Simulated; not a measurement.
The system is BaMn2P2, space group I4/mmm.

It takes space group I4/mmm (No. 139, tetragonal). The conventional cell has a = 4.037 Å, b = 4.037 Å, c = 13.061 Å, α = 90.00°, β = 90.00°, γ = 90.00°. Ba has 8 P at 3.41 Å nearest. Nearest to Mn lie 4 P at 2.46 Å. Nearest to P lie 4 Mn at 2.46 Å and 4 Ba at 3.41 Å. Farther neighbours are not listed.

```yaml
crystal:
  lattice:
    - [-2.01850, 2.01850, 6.53050]
    - [2.01850, -2.01850, 6.53050]
    - [4.03700, 4.03700, -13.06100]
  atoms:
    - { symbol: Ba, position: [0.00000, 0.00000, 0.00000] }
    - { symbol: Ba, position: [0.00000, 0.00000, 0.50000] }
    - { symbol: Mn, position: [0.75000, 0.25000, 0.25000] }
    - { symbol: Mn, position: [0.75000, 0.25000, 0.75000] }
    - { symbol: Mn, position: [0.25000, 0.75000, 0.25000] }
    - { symbol: Mn, position: [0.25000, 0.75000, 0.75000] }
    - { symbol: P, position: [0.35700, 0.35700, 0.00000] }
    - { symbol: P, position: [0.35700, 0.35700, 0.50000] }
    - { symbol: P, position: [0.64300, 0.64300, 0.00000] }
    - { symbol: P, position: [0.64300, 0.64300, 0.50000] }
```

Level of theory: PBE; plane-wave spin-polarised DFT, collinear, default PAW files, self-consistent single point. Settings: cutoff 420 eV, 16×16×8 k-mesh, Fermi-Dirac occupations, smearing width 0.05 eV, search for lower states off, initial order antiferro q=(0,0,1/2) +-+-, supercell matrix ([1, 0, 0], [0, 1, 0], [0, 0, 2]), start orbitals atoms, starting moments 0 0 3.5 -3.5 3.5 -3.5 0 0 0 0 μB. Functional: PBE. The cell is a database entry; whether it is the phase that this substance takes at low temperature was not checked, so the results belong to this structure alone. The program's own search for lower states was off in the run that this rests on.

Question: What does the calculation give for the site moment?

Opposed moments of equal size cancel, so the cell has no net moment. Symmetry leaves 3 kinds of site among the 10 atoms, and equivalent atoms carry values of equal size. Of the site moment by atom, the largest in size is 3.29 μB, on Mn3.

Site moment by atom:

| atom | site moment (μB) |
| --- | --- |
| Ba1 | 0.00 |
| Ba2 | 0.00 |
| Mn3 | 3.29 |
| Mn4 | -3.29 |
| Mn5 | 3.29 |
| Mn6 | -3.29 |
| P7 | 0.00 |
| P8 | 0.00 |
| P9 | 0.00 |
| P10 | 0.00 |

The run (SCF, PBE, spin-polarised, BaMn2P2, 10 atoms, k-mesh 16×16×8, cutoff 420 eV) took 1.9 min on 4 threads of Arm Neoverse V2, shared host.

[Logs and program files are shortened in this print: banners, set-up blocks, solver, clock and traceback lines can be left out without a mark of their own.]

[Logs are printed without paths, hosts, clocks, repeated set-up lines and the standing remarks that a program may print on its own settings, such as how far it seeks lower states.]

[Hosts, paths, dates, database ids (printed as entryN), source tags and the programs' standing remarks are cut or masked in the printed files.]

[Where a cell is said to come from a database of computed structures, the database is the Materials Project.]
